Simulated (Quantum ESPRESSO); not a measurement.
# Bands by layer and vacuum level of the (311) face of fcc Al (9-atom slab), part 4 of 9

Wanted: the bands by layer, the work function or ionisation potential, and valence spectra of the (311) face of fcc Al (9-atom slab).

Quantum ESPRESSO 7.5; DFT, PBEsol, plane waves, ultrasoft GBRV pseudopotentials, scalar-relativistic.

So far, work function, upper face (eV): step 5 (planar potential and vacuum level) 4.36.

### Step 6. Projected DOS and spectra

projwfc.x splits the states by atom and shell, which the spectra need, since each shell has its own cross section.

Contents of projwfc.in:

```
&projwfc
  prefix = 'pes'
  outdir = './tmp'
  filpdos = 'pes'
  ngauss = 0
  degauss = 0.01102
  DeltaE = 0.05
  Emin = -29.16
  Emax = 12.84
/
```

Command:

```
OMP_NUM_THREADS=1 mpirun -n 8 projwfc.x -in projwfc.in > projwfc.out
```

The program printed:

```text
[banner, memory and clock lines left out]
Program PROJWFC v.7.5 starts

          URL

     ./tmp/pes.save/

     IMPORTANT: XC functional enforced from input :
     Exchange-correlation= PBESOL
                           (   1   4  10   8   0   0   0)
     Any further DFT definition will be discarded
     Please, verify this is what you really want

     negative rho (up, down):  3.231E-04 0.000E+00

     Gaussian broadening (read from input): ngauss,degauss=   0    0.011020

     Calling projwave ....
     one sub-group per band group will be used

     linear algebra parallelized on   4 procs

  Problem Sizes
  natomwfc =           36
  nx       =           18
  nbnd     =           23
  nkstot   =           91
  npwx     =         1314
  nkb      =           81

     Atomic states used for projection
     (read from pseudopotential files):

     state #   1: atom   1 (Al ), wfc  1 (l=0 m= 1)
     state #   2: atom   1 (Al ), wfc  2 (l=1 m= 1)
     state #   3: atom   1 (Al ), wfc  2 (l=1 m= 2)
     state #   4: atom   1 (Al ), wfc  2 (l=1 m= 3)
     state #   5: atom   2 (Al ), wfc  1 (l=0 m= 1)
     state #   6: atom   2 (Al ), wfc  2 (l=1 m= 1)
     state #   7: atom   2 (Al ), wfc  2 (l=1 m= 2)
     state #   8: atom   2 (Al ), wfc  2 (l=1 m= 3)
     state #   9: atom   3 (Al ), wfc  1 (l=0 m= 1)
     state #  10: atom   3 (Al ), wfc  2 (l=1 m= 1)
     state #  11: atom   3 (Al ), wfc  2 (l=1 m= 2)
     state #  12: atom   3 (Al ), wfc  2 (l=1 m= 3)
     state #  13: atom   4 (Al ), wfc  1 (l=0 m= 1)
     state #  14: atom   4 (Al ), wfc  2 (l=1 m= 1)
     state #  15: atom   4 (Al ), wfc  2 (l=1 m= 2)
     state #  16: atom   4 (Al ), wfc  2 (l=1 m= 3)
[...]
state #  29: atom   8 (Al ), wfc  1 (l=0 m= 1)
     state #  30: atom   8 (Al ), wfc  2 (l=1 m= 1)
     state #  31: atom   8 (Al ), wfc  2 (l=1 m= 2)
     state #  32: atom   8 (Al ), wfc  2 (l=1 m= 3)
     state #  33: atom   9 (Al ), wfc  1 (l=0 m= 1)
     state #  34: atom   9 (Al ), wfc  2 (l=1 m= 1)
     state #  35: atom   9 (Al ), wfc  2 (l=1 m= 2)
     state #  36: atom   9 (Al ), wfc  2 (l=1 m= 3)

 k =   0.0000000000  0.0000000000  0.0000000000
==== e(   1) =    -9.94576 eV ====
     psi = 0.174*[#  17]+0.151*[#  13]+0.151*[#  21]+0.114*[#   9]+0.114*[#  25]
          +0.058*[#   5]+0.058*[#  29]+0.029*[#   1]+0.029*[#  33]+0.021*[#   6]
          +0.021*[#  30]+0.018*[#   2]+0.018*[#  34]+0.015*[#  10]+0.015*[#  26]
          +0.005*[#  14]+0.005*[#  22]
    |psi|^2 = 0.994
==== e(   2) =    -9.10251 eV ====
     psi = 0.120*[#  18]+0.107*[#   9]+0.107*[#  25]+0.103*[#   5]+0.103*[#  29]
          +0.073*[#  14]+0.073*[#  22]+0.066*[#   1]+0.066*[#  33]+0.039*[#  13]
          +0.039*[#  21]+0.028*[#   2]+0.028*[#  34]+0.015*[#  10]+0.015*[#  26]
          +0.006*[#   6]+0.006*[#  30]
    |psi|^2 = 0.994
==== e(   3) =    -7.85577 eV ====
     psi = 0.134*[#  10]+0.134*[#  26]+0.098*[#   1]+0.098*[#  33]+0.089*[#   5]
          +0.089*[#  29]+0.088*[#  14]+0.088*[#  22]+0.060*[#  17]+0.017*[#  13]
          +0.017*[#  21]+0.016*[#   9]+0.016*[#  25]+0.014*[#   2]+0.014*[#  34]
          +0.011*[#   6]+0.011*[#  30]
    |psi|^2 = 0.994
==== e(   4) =    -6.16409 eV ====
     psi = 0.125*[#  18]+0.123*[#   1]+0.123*[#  33]+0.114*[#  10]+0.114*[#  26]
          +0.086*[#   6]+0.086*[#  30]+0.053*[#  13]+0.053*[#  21]+0.035*[#   5]
          +0.035*[#  29]+0.014*[#   9]+0.014*[#  25]+0.008*[#  14]+0.008*[#  22]
          +0.001*[#   8]+0.001*[#  32]
    |psi|^2 = 0.994
==== e(   5) =    -4.14845 eV ====
     psi = 0.151*[#   1]+0.151*[#  33]+0.136*[#   6]+0.136*[#  30]+0.118*[#  14]
          +0.118*[#  22]+0.051*[#  17]+0.034*[#   9]+0.034*[#  25]+0.021*[#   2]
          +0.021*[#  34]+0.005*[#   8]+0.005*[#  32]+0.002*[#  12]+0.002*[#  28]

    |psi|^2 = 0.990
==== e(   6) =    -3.58868 eV ====
     psi = 0.235*[#  20]+0.191*[#  16]+0.191*[#  24]+0.102*[#  12]+0.102*[#  28]
          +0.028*[#   8]+0.028*[#  32]+0.023*[#   5]+0.023*[#  29]+0.014*[#   9]
          +0.014*[#  25]+0.006*[#   1]+0.006*[#  33]+0.005*[#  10]+0.005*[#  26]
          +0.004*[#   6]+0.004*[#  30]+0.004*[#  13]+0.004*[#  21]+0.003*[#   4]
          +0.003*[#  36]+0.002*[#  18]
    |psi|^2 = 0.997
==== e(   7) =    -3.45910 eV ====
     psi = 0.163*[#  17]+0.137*[#  13]+0.137*[#  21]+0.066*[#  12]+0.066*[#  28]
          +0.064*[#   9]+0.064*[#  25]+0.055*[#   8]+0.055*[#  32]+0.027*[#  16]
          +0.027*[#  24]+0.022*[#   5]+0.022*[#  29]+0.020*[#   4]+0.020*[#  36]
          +0.007*[#   6]+0.007*[#  30]+0.006*[#  10]+0.006*[#  26]+0.005*[#   1]
[...]
|psi|^2 = 0.985
==== e(   8) =    -2.69621 eV ====
     psi = 0.109*[#   8]+0.109*[#  32]+0.083*[#   9]+0.083*[#  25]+0.062*[#  18]
[...]
+0.001*[#   2]+0.001*[#  34]+0.001*[#  10]+0.001*[#  26]
    |psi|^2 = 0.987
==== e(   9) =    -2.61765 eV ====
     psi = 0.132*[#  12]+0.132*[#  28]+0.093*[#   5]+0.093*[#  29]+0.075*[#  16]
[...]
+0.002*[#  14]+0.002*[#  22]+0.002*[#  26]
    |psi|^2 = 0.987
==== e(  10) =    -2.20237 eV ====
     psi = 0.120*[#   1]+0.120*[#  33]+0.111*[#  18]+0.082*[#   2]+0.082*[#  34]
[...]
+0.002*[#  28]
    |psi|^2 = 0.985
==== e(  11) =    -1.52387 eV ====
     psi = 0.106*[#   4]+0.106*[#  36]+0.101*[#  17]+0.095*[#   8]+0.095*[#  32]
[...]
+0.004*[#  30]+0.004*[#   2]+0.004*[#  34]
    |psi|^2 = 0.984
==== e(  12) =    -1.15109 eV ====
     psi = 0.140*[#  20]+0.095*[#   5]+0.095*[#  29]+0.068*[#   8]+0.068*[#  32]
[...]
+0.002*[#  33]
    |psi|^2 = 0.976
==== e(  13) =    -0.06032 eV ====
     psi = 0.223*[#   2]+0.223*[#  34]+0.080*[#  14]+0.080*[#  22]+0.067*[#   1]
[...]
+0.002*[#  28]+0.001*[#   4]+0.001*[#  36]
    |psi|^2 = 0.975
==== e(  14) =     0.10210 eV ====
     psi = 0.129*[#   4]+0.129*[#  36]+0.087*[#  18]+0.086*[#  13]+0.086*[#  21]
[...]
+0.007*[#  24]
    |psi|^2 = 0.977
==== e(  15) =     0.46982 eV ====
     psi = 0.135*[#  16]+0.135*[#  24]+0.073*[#   5]+0.073*[#  29]+0.057*[#   6]
[...]
+0.003*[#  13]+0.003*[#  21]+0.001*[#   9]+0.001*[#  25]
    |psi|^2 = 0.967
==== e(  16) =     1.87017 eV ====
     psi = 0.129*[#   2]+0.129*[#  34]+0.114*[#   6]+0.114*[#  30]+0.057*[#  20]
[...]
+0.001*[#  24]
    |psi|^2 = 0.968
[...]
+0.002*[#  26]
[...]
+0.003*[#  33]
[...]
+0.001*[#  34]
[...]
+0.001*[#  22]
[...]
+0.002*[#  29]+0.001*[#   6]+0.001*[#  30]
[...]
k =   0.0000000000  0.0335012685  0.0000000000
[...]
+0.003*[#  12]+0.003*[#  28]+0.002*[#   8]+0.002*[#  32]
[...]
+0.002*[#  28]+0.001*[#   4]+0.001*[#  36]
[...]
+0.001*[#  36]
[...]
+0.002*[#   8]+0.002*[#  32]
[...]
+0.002*[#  30]+0.001*[#  18]
[...]
+0.001*[#  36]
[...]
+0.002*[#  26]
[...]
+0.003*[#   2]+0.003*[#  34]
[...]
+0.002*[#   9]+0.002*[#  25]
[...]
+0.011*[#  26]+0.003*[#  20]
[...]
+0.013*[#  33]+0.005*[#  20]
[...]
+0.003*[#   8]+0.003*[#  32]
[...]
+0.005*[#   6]+0.005*[#  30]+0.004*[#  16]+0.004*[#  24]
[...]
+0.002*[#   9]+0.002*[#  25]
[...]
+0.003*[#  16]+0.003*[#  24]
[...]
+0.004*[#   8]+0.004*[#  32]+0.003*[#  10]+0.003*[#  26]
[...]
+0.004*[#  16]+0.004*[#  24]
[...]
+0.002*[#  12]+0.002*[#  28]
[...]
+0.007*[#  32]+0.003*[#  12]+0.003*[#  28]+0.002*[#  18]
[...]
+0.003*[#  29]
[...]
+0.001*[#  33]
[...]
+0.002*[#  20]
[...]
k =   0.0000000000  0.0670025369  0.0000000000
[...]
+0.002*[#  36]
[...]
+0.001*[#  24]
[...]
+0.004*[#  36]+0.002*[#  12]+0.002*[#  28]
[...]
+0.003*[#  20]+0.002*[#   1]+0.002*[#  33]
[...]
+0.004*[#   1]+0.004*[#  33]+0.001*[#   2]+0.001*[#  34]
[...]
k =   0.0000000000  0.1005038054  0.0000000000
[...]
+0.004*[#  24]+0.004*[#  28]+0.003*[#  36]+0.002*[#  20]
[...]
+0.008*[#  25]+0.007*[#  20]+0.002*[#  12]+0.002*[#  28]
[...]
+0.005*[#   9]+0.005*[#  25]+0.003*[#   8]+0.003*[#  32]
[...]
+0.001*[#  16]+0.001*[#  24]+0.001*[#  20]
[...]
k =   0.0000000000  0.1340050738  0.0000000000
[...]
+0.016*[#  12]+0.016*[#  28]+0.012*[#  18]+0.004*[#  17]
[...]
+0.003*[#  16]+0.003*[#  24]+0.002*[#   6]+0.002*[#  30]
[...]
+0.004*[#  26]+0.003*[#   8]+0.003*[#  32]
[...]
k =   0.0000000000  0.1675063423  0.0000000000
[...]
+0.005*[#  22]+0.001*[#   4]+0.001*[#  36]
[...]
+0.005*[#  14]+0.005*[#  22]+0.002*[#   2]+0.002*[#  34]
[...]
+0.001*[#  32]+0.001*[#   4]+0.001*[#  36]
[...]
+0.004*[#  21]+0.004*[#  18]+0.002*[#  16]+0.002*[#  24]
[...]
+0.002*[#  24]+0.002*[#   1]+0.002*[#  33]
[...]
k =   0.0000000000  0.2010076107  0.0000000000
[...]
+0.006*[#  36]+0.004*[#   6]+0.004*[#  30]
[...]
+0.003*[#   5]+0.003*[#  29]+0.002*[#  16]+0.002*[#  24]
[...]
+0.002*[#  12]+0.002*[#  28]+0.002*[#  10]+0.002*[#  26]
[...]
k =   0.0000000000  0.2345088792  0.0000000000
[...]
+0.011*[#  21]+0.011*[#   5]+0.011*[#  29]
[...]
+0.005*[#  24]+0.004*[#   1]+0.004*[#  33]
[...]
k =   0.0000000000  0.2680101476  0.0000000000
[...]
+0.007*[#  13]+0.007*[#  18]+0.007*[#  21]
[...]
+0.003*[#  24]+0.003*[#  18]
[...]
+0.002*[#   1]+0.002*[#  33]
[...]
+0.003*[#   4]+0.003*[#  36]
[...]
+0.003*[#  24]+0.003*[#  20]
[...]
+0.01
[... cut ...]
1]+0.016*[#  15]
[...]
+0.002*[#  11]+0.002*[#  17]+0.002*[#  27]
[...]
k =   0.4444444444  0.2680101486  0.0000000000
[...]
+0.003*[#  26]+0.002*[#   4]+0.002*[#  36]
[...]
+0.002*[#   6]+0.002*[#  30]
[...]
+0.001*[#  22]
[...]
+0.004*[#  34]
[...]
+0.002*[#  20]
[...]
+0.002*[#  34]+0.002*[#  17]+0.001*[#   6]+0.001*[#  30]
[...]
+0.008*[#  27]+0.005*[#  18]+0.003*[#   2]+0.003*[#  34]
[...]
+0.002*[#  11]+0.002*[#  27]+0.002*[#   6]+0.002*[#  30]
[...]
+0.006*[#  28]+0.005*[#   9]+0.005*[#  25]+0.001*[#  18]
[...]
+0.006*[#  20]+0.004*[#  12]+0.004*[#  28]
[...]
+0.007*[#  14]+0.007*[#  22]+0.001*[#   2]+0.001*[#  34]
[...]
+0.002*[#  28]+0.001*[#   8]+0.001*[#  32]
[...]
+0.001*[#  23]
[...]
+0.004*[#  32]+0.001*[#  18]
[...]
+0.001*[#  34]
[...]
+0.005*[#  19]
[...]
+0.001*[#   7]+0.001*[#  31]
[...]
+0.004*[#   1]+0.004*[#  33]+0.004*[#   8]+0.004*[#  32]
    |psi|^2 = 0.902
==== e(  20) =     2.89154 eV ====
     psi = 0.055*[#   4]+0.055*[#  36]+0.046*[#   8]+0.046*[#  32]+0.041*[#  13]
[...]
+0.007*[#  22]+0.007*[#  18]+0.005*[#   6]+0.005*[#  30]
    |psi|^2 = 0.870
==== e(  21) =     3.08322 eV ====
     psi = 0.074*[#   2]+0.074*[#  34]+0.063*[#  18]+0.046*[#   3]+0.046*[#  35]
[...]
|psi|^2 = 0.889
==== e(  22) =     3.59437 eV ====
     psi = 0.074*[#   5]+0.074*[#  29]+0.072*[#   9]+0.072*[#  25]+0.065*[#  10]
[...]
+0.001*[#  32]
    |psi|^2 = 0.839
==== e(  23) =     3.82649 eV ====
     psi = 0.076*[#   6]+0.076*[#  30]+0.062*[#   2]+0.062*[#  34]+0.060*[#  10]
[...]
|psi|^2 = 0.903

 k =   0.4444444444  0.3015114170  0.0000000000
==== e(   1) =    -4.88708 eV ====
     psi = 0.184*[#  19]+0.129*[#  17]+0.115*[#  11]+0.115*[#  27]+0.081*[#  16]
[...]
+0.002*[#  28]
    |psi|^2 = 0.994
==== e(   2) =    -4.80141 eV ====
     psi = 0.159*[#  15]+0.159*[#  23]+0.108*[#  13]+0.108*[#  21]+0.092*[#  20]
[...]
+0.003*[#   2]+0.003*[#  34]+0.003*[#  16]+0.003*[#  24]+0.002*[#  14]
          +0.002*[#  22]+0.001*[#  18]
    |psi|^2 = 0.993
==== e(   3) =    -4.47783 eV ====
     psi = 0.159*[#  19]+0.125*[#  15]+0.125*[#  23]+0.086*[#  11]+0.086*[#  27]
          +0.060*[#  17]+0.057*[#  13]+0.057*[#  21]+0.042*[#   9]+0.042*[#  25]
          +0.033*[#   7]+0.033*[#  31]+0.018*[#   5]+0.018*[#  29]+0.012*[#   3]
          +0.012*[#  35]+0.005*[#   1]+0.005*[#  33]+0.003*[#   6]+0.003*[#  30]
          +0.002*[#   2]+0.002*[#  34]+0.002*[#  10]+0.002*[#  26]
    |psi|^2 = 0.994
==== e(   4) =    -4.08351 eV ====
     psi = 0.146*[#  11]+0.146*[#  27]+0.077*[#   9]+0.077*[#  25]+0.057*[#   8]
          +0.057*[#  32]+0.048*[#  18]+0.047*[#   1]+0.047*[#  33]+0.030*[#   3]
          +0.030*[#  35]+0.024*[#  16]+0.024*[#  24]+0.021*[#   5]+0.021*[#  29]
          +0.015*[#  15]+0.015*[#  23]+0.013*[#   2]+0.013*[#  34]+0.011*[#  12]
          +0.011*[#  28]+0.009*[#   7]+0.009*[#  31]+0.008*[#  13]+0.008*[#  21]
          +0.006*[#  20]+0.004*[#   4
```

Wall time 2 s (8 MPI ranks of Arm Neoverse V2, shared host).

This step gave:

| Item | Value |
| --- | --- |
| share of occupied states in no projected shell | 0.0151 of the occupied states in the window |
| DOS at the Fermi level | 3.861 states/eV/cell |

The DOS has structure finer than the step of the table below, so its rows give means over 0.5 eV, whole bins alone (the curve runs from -11.2 to 1.88 eV). Peaks (eV: height): total -6.42: 2.63, -0.52: 4.43, 0.58: 4.38, 1.08: 4.39; Al 3p -0.12: 3.06, 0.58: 2.96; Al 3s -6.42: 0.946, -4.52: 1.21, -2.12: 1.09, -0.52: 1.30, 0.58: 1.18, 1.08: 1.21, 1.58: 1.33.

The DOS by E, zero at the Fermi level; means over each step; values in states/eV/cell:

| E (eV) | total | Al 3p | Al 3s |
| --- | --- | --- | --- |
| -10.5 | 0.543 | 0.171 | 0.369 |
| -10.0 | 0.821 | 0.374 | 0.442 |
| -9.5 | 1.17 | 0.610 | 0.554 |
| -9.0 | 1.20 | 0.693 | 0.497 |
| -8.5 | 1.65 | 0.976 | 0.666 |
| -8.0 | 1.85 | 1.14 | 0.698 |
| -7.5 | 1.63 | 1.04 | 0.580 |
| -7.0 | 2.15 | 1.36 | 0.775 |
| -6.5 | 2.48 | 1.57 | 0.892 |
| -6.0 | 2.21 | 1.43 | 0.762 |
| -5.5 | 2.41 | 1.56 | 0.835 |
| -5.0 | 2.70 | 1.72 | 0.964 |
| -4.5 | 3.04 | 1.90 | 1.11 |
| -4.0 | 2.82 | 1.86 | 0.933 |
| -3.5 | 2.99 | 2.04 | 0.915 |
| -3.0 | 3.40 | 2.34 | 1.01 |
| -2.5 | 3.65 | 2.53 | 1.06 |
| -2.0 | 3.52 | 2.50 | 0.960 |
| -1.5 | 3.61 | 2.59 | 0.945 |
| -1.0 | 3.65 | 2.52 | 1.03 |
| -0.5 | 4.29 | 2.92 | 1.22 |
| 0.0 | 3.84 | 2.68 | 0.999 |
| 0.5 | 4.01 | 2.74 | 1.07 |
| 1.0 | 4.02 | 2.64 | 1.11 |
| 1.5 | 4.57 | 3.01 | 1.21 |

This run's widths, added to any smearing of the DOS itself: Gaussian 0.15 eV, Lorentzian 0.2 eV plus 0.08 an eV of depth. Intensity against binding energy, zero at the Fermi level; values in % of the maximum within 13 eV:

| binding energy (eV) | 21.2 eV | 100 eV | 1486.7 eV | 2150 eV | 9251.7 eV |
| --- | --- | --- | --- | --- | --- |
| -1 | 4.17 | 4.12 | 4.21 | 4.22 | 4.23 |
| 0 | 54.0 | 54.3 | 52.5 | 52.2 | 51.7 |
| 1 | 89.5 | 89.5 | 88.9 | 88.8 | 88.5 |
| 2 | 86.2 | 86.1 | 84.8 | 84.6 | 84.0 |
| 3 | 82.9 | 81.3 | 84.5 | 84.7 | 85.1 |
| 4 | 73.2 | 70.3 | 77.8 | 78.5 | 80.1 |
| 5 | 69.1 | 65.5 | 75.4 | 76.4 | 78.6 |
| 6 | 58.8 | 55.5 | 63.9 | 64.8 | 66.6 |
| 7 | 52.8 | 49.5 | 58.3 | 59.1 | 61.1 |
| 8 | 44.1 | 40.8 | 49.8 | 50.7 | 52.8 |
| 9 | 33.7 | 30.3 | 39.8 | 40.8 | 43.0 |
| 10 | 22.9 | 19.7 | 29.1 | 30.1 | 32.4 |
| 11 | 9.30 | 7.81 | 12.3 | 12.8 | 13.8 |

Maxima picked by a test of local sharpness, so broad peaks and shoulders can be missing; peaks within 0.45 eV of a curve's cut are left out. Valence peaks, by row:

| photon energy (eV) | binding energy (eV) | height (% of the maximum within 13 eV) | main shell | its share (%) |
| --- | --- | --- | --- | --- |
| 21.2 | 4.39 | 75.3 | Al 3s | 54.92 |
| 21.2 | 2.24 | 88.24 | Al 3p | 52.34 |
| 21.2 | 1.49 | 87.43 | Al 3p | 54.46 |
| 21.2 | 0.54 | 100 | Al 3p | 52.14 |
| 100 | 4.39 | 71.63 | Al 3p | 57.14 |
| 100 | 2.24 | 87.91 | Al 3p | 64.32 |
| 100 | 1.49 | 88.12 | Al 3p | 66.47 |
| 100 | 0.54 | 100 | Al 3p | 64.76 |
| 1487 | 6.34 | 64.5 | Al 3s | 83.03 |
| 1487 | 4.44 | 81.94 | Al 3s | 82.87 |
| 1487 | 2.44 | 88.11 | Al 3s | 78.68 |
| 1487 | 0.54 | 100 | Al 3s | 78.55 |
| 2150 | 6.34 | 65.39 | Al 3s | 87.31 |
| 2150 | 4.44 | 83.02 | Al 3s | 87.19 |
| 2150 | 2.49 | 88.13 | Al 3s | 83.89 |
| 2150 | 0.54 | 100 | Al 3s | 83.76 |
| 9252 | 6.39 | 67.36 | Al 3s | 96.45 |
| 9252 | 4.49 | 85.43 | Al 3s | 96.42 |
| 9252 | 2.49 | 88.18 | Al 3s | 95.35 |
| 9252 | 0.54 | 100 | Al 3s | 95.32 |

Shapes are the site's partial DOS without matrix elements, which overweights lines from ligand s bands. Intensity against emission energy less the core level's binding energy, zero at the Fermi level; read off at these points; values in % of the unpolarised maximum:

| emission energy less the core level's binding energy (eV) | Al K-beta | Al K-beta, E along x | Al K-beta, E along y | Al K-beta, E along z | Al L2,3 |
| --- | --- | --- | --- | --- | --- |
| -11.00 | 6.07 | 6.22 | 6.17 | 5.82 | 13.0 |
| -10.50 | 11.0 | 11.3 | 11.2 | 10.5 | 24.6 |
| -10.00 | 16.5 | 17.0 | 16.9 | 15.7 | 34.0 |
| -9.50 | 22.5 | 23.3 | 23.1 | 21.2 | 40.8 |
| -9.00 | 28.6 | 29.6 | 29.3 | 26.9 | 45.6 |
| -8.50 | 34.7 | 35.9 | 35.3 | 32.9 | 51.2 |
| -8.00 | 40.0 | 41.8 | 41.0 | 37.2 | 54.7 |
| -7.50 | 44.8 | 47.3 | 46.2 | 40.9 | 57.3 |
| -7.00 | 50.2 | 52.5 | 51.3 | 46.8 | 63.6 |
| -6.50 | 55.0 | 57.8 | 56.0 | 51.3 | 68.9 |
| -6.00 | 58.3 | 62.6 | 60.1 | 52.1 | 70.0 |
| -5.50 | 62.1 | 67.4 | 64.8 | 54.1 | 74.1 |
| -5.00 | 67.1 | 72.2 | 69.6 | 59.5 | 82.3 |
| -4.50 | 71.7 | 77.8 | 73.9 | 63.6 | 87.6 |
| -4.00 | 75.7 | 83.4 | 78.4 | 65.3 | 84.3 |
| -3.50 | 81.6 | 88.4 | 84.8 | 71.5 | 83.6 |
| -3.00 | 89.4 | 94.1 | 91.3 | 82.7 | 88.3 |
| -2.50 | 95.1 | 97.4 | 95.0 | 92.8 | 90.6 |
| -2.12 | 97.1 | 98.7 | 96.0 | 96.6 | 88.5 |
| -2.00 | 97.5 | 98.7 | 96.2 | 97.6 | 87.5 |
| -1.50 | 98.7 | 94.9 | 96.9 | 104 | 86.6 |
| -1.32 | 99.2 | 92.6 | 97.0 | 108 | 88.4 |
| -1.00 | 99.9 | 88.8 | 95.7 | 114 | 94.6 |
| -0.92 | 100.0 | 87.9 | 94.9 | 116 | 96.4 |
| -0.72 | 98.9 | 85.4 | 91.8 | 117 | 99.7 |
| -0.50 | 93.8 | 80.0 | 85.3 | 112 | 97.5 |
| 0.00 | 60.4 | 50.6 | 53.7 | 70.3 | 54.3 |
| 0.50 | 23.3 | 19.7 | 20.8 | 25.9 | 9.93 |
| 1.00 | 9.32 | 8.29 | 8.60 | 10.2 | 1.91 |

Window up to 1.9 eV. Shell moments, by row:

| element | shell | occupied states an atom | centre of occupied part (eV) | rms width of occupied part (eV) | centre up to the window's top (eV) | rms width up to the window's top (eV) |
| --- | --- | --- | --- | --- | --- | --- |
| Al | 3s | 0.9909 | -4.609 | 2.935 | -3.484 | 3.473 |
| Al | 3p | 1.962 | -3.902 | 2.695 | -2.713 | 3.173 |

The spectra weight each projected shell by its atomic cross section (Dirac–Hartree–Slater) and angular factor, for linear light with the analyser at 54.7° from the polarisation. Broadening, on top of any smearing of the DOS itself: a Gaussian of 0.15 eV and a Lorentzian of 0.2 eV plus 0.08 times the binding energy (full widths), Fermi edge at 300 K. Each atom is damped by exp[−depth/(λ cos θ)], θ = 0° from the normal, λ from the universal curve. Curves are cut 10 eV under the photon energy, above any shell that the free atom's threshold puts out of reach, or at the lower edge of the window: 11.2 eV at 21.2 eV, 11.2 eV at 100 eV, 11.2 eV at 1486.7 eV, 11.2 eV at 2150 eV and 11.2 eV at 9251.7 eV. Dipole terms alone, which is rough above 3 keV; no background, satellites or final-state effects.

(Part 4 of 9 ends here.)

[Logs are printed without paths, hosts, clocks, repeated set-up lines and the standing remarks that a program may print on its own settings, such as how far it seeks lower states.]

[Hosts, paths, dates, database ids (printed as entryN), source tags and the programs' standing remarks are cut or masked in the printed files.]

[Maps of the electrostatic potential energy from the unnamed code leave out the sawtooth potential of an applied field or a dipole correction, so their vacuum need not be flat; work functions include it.]
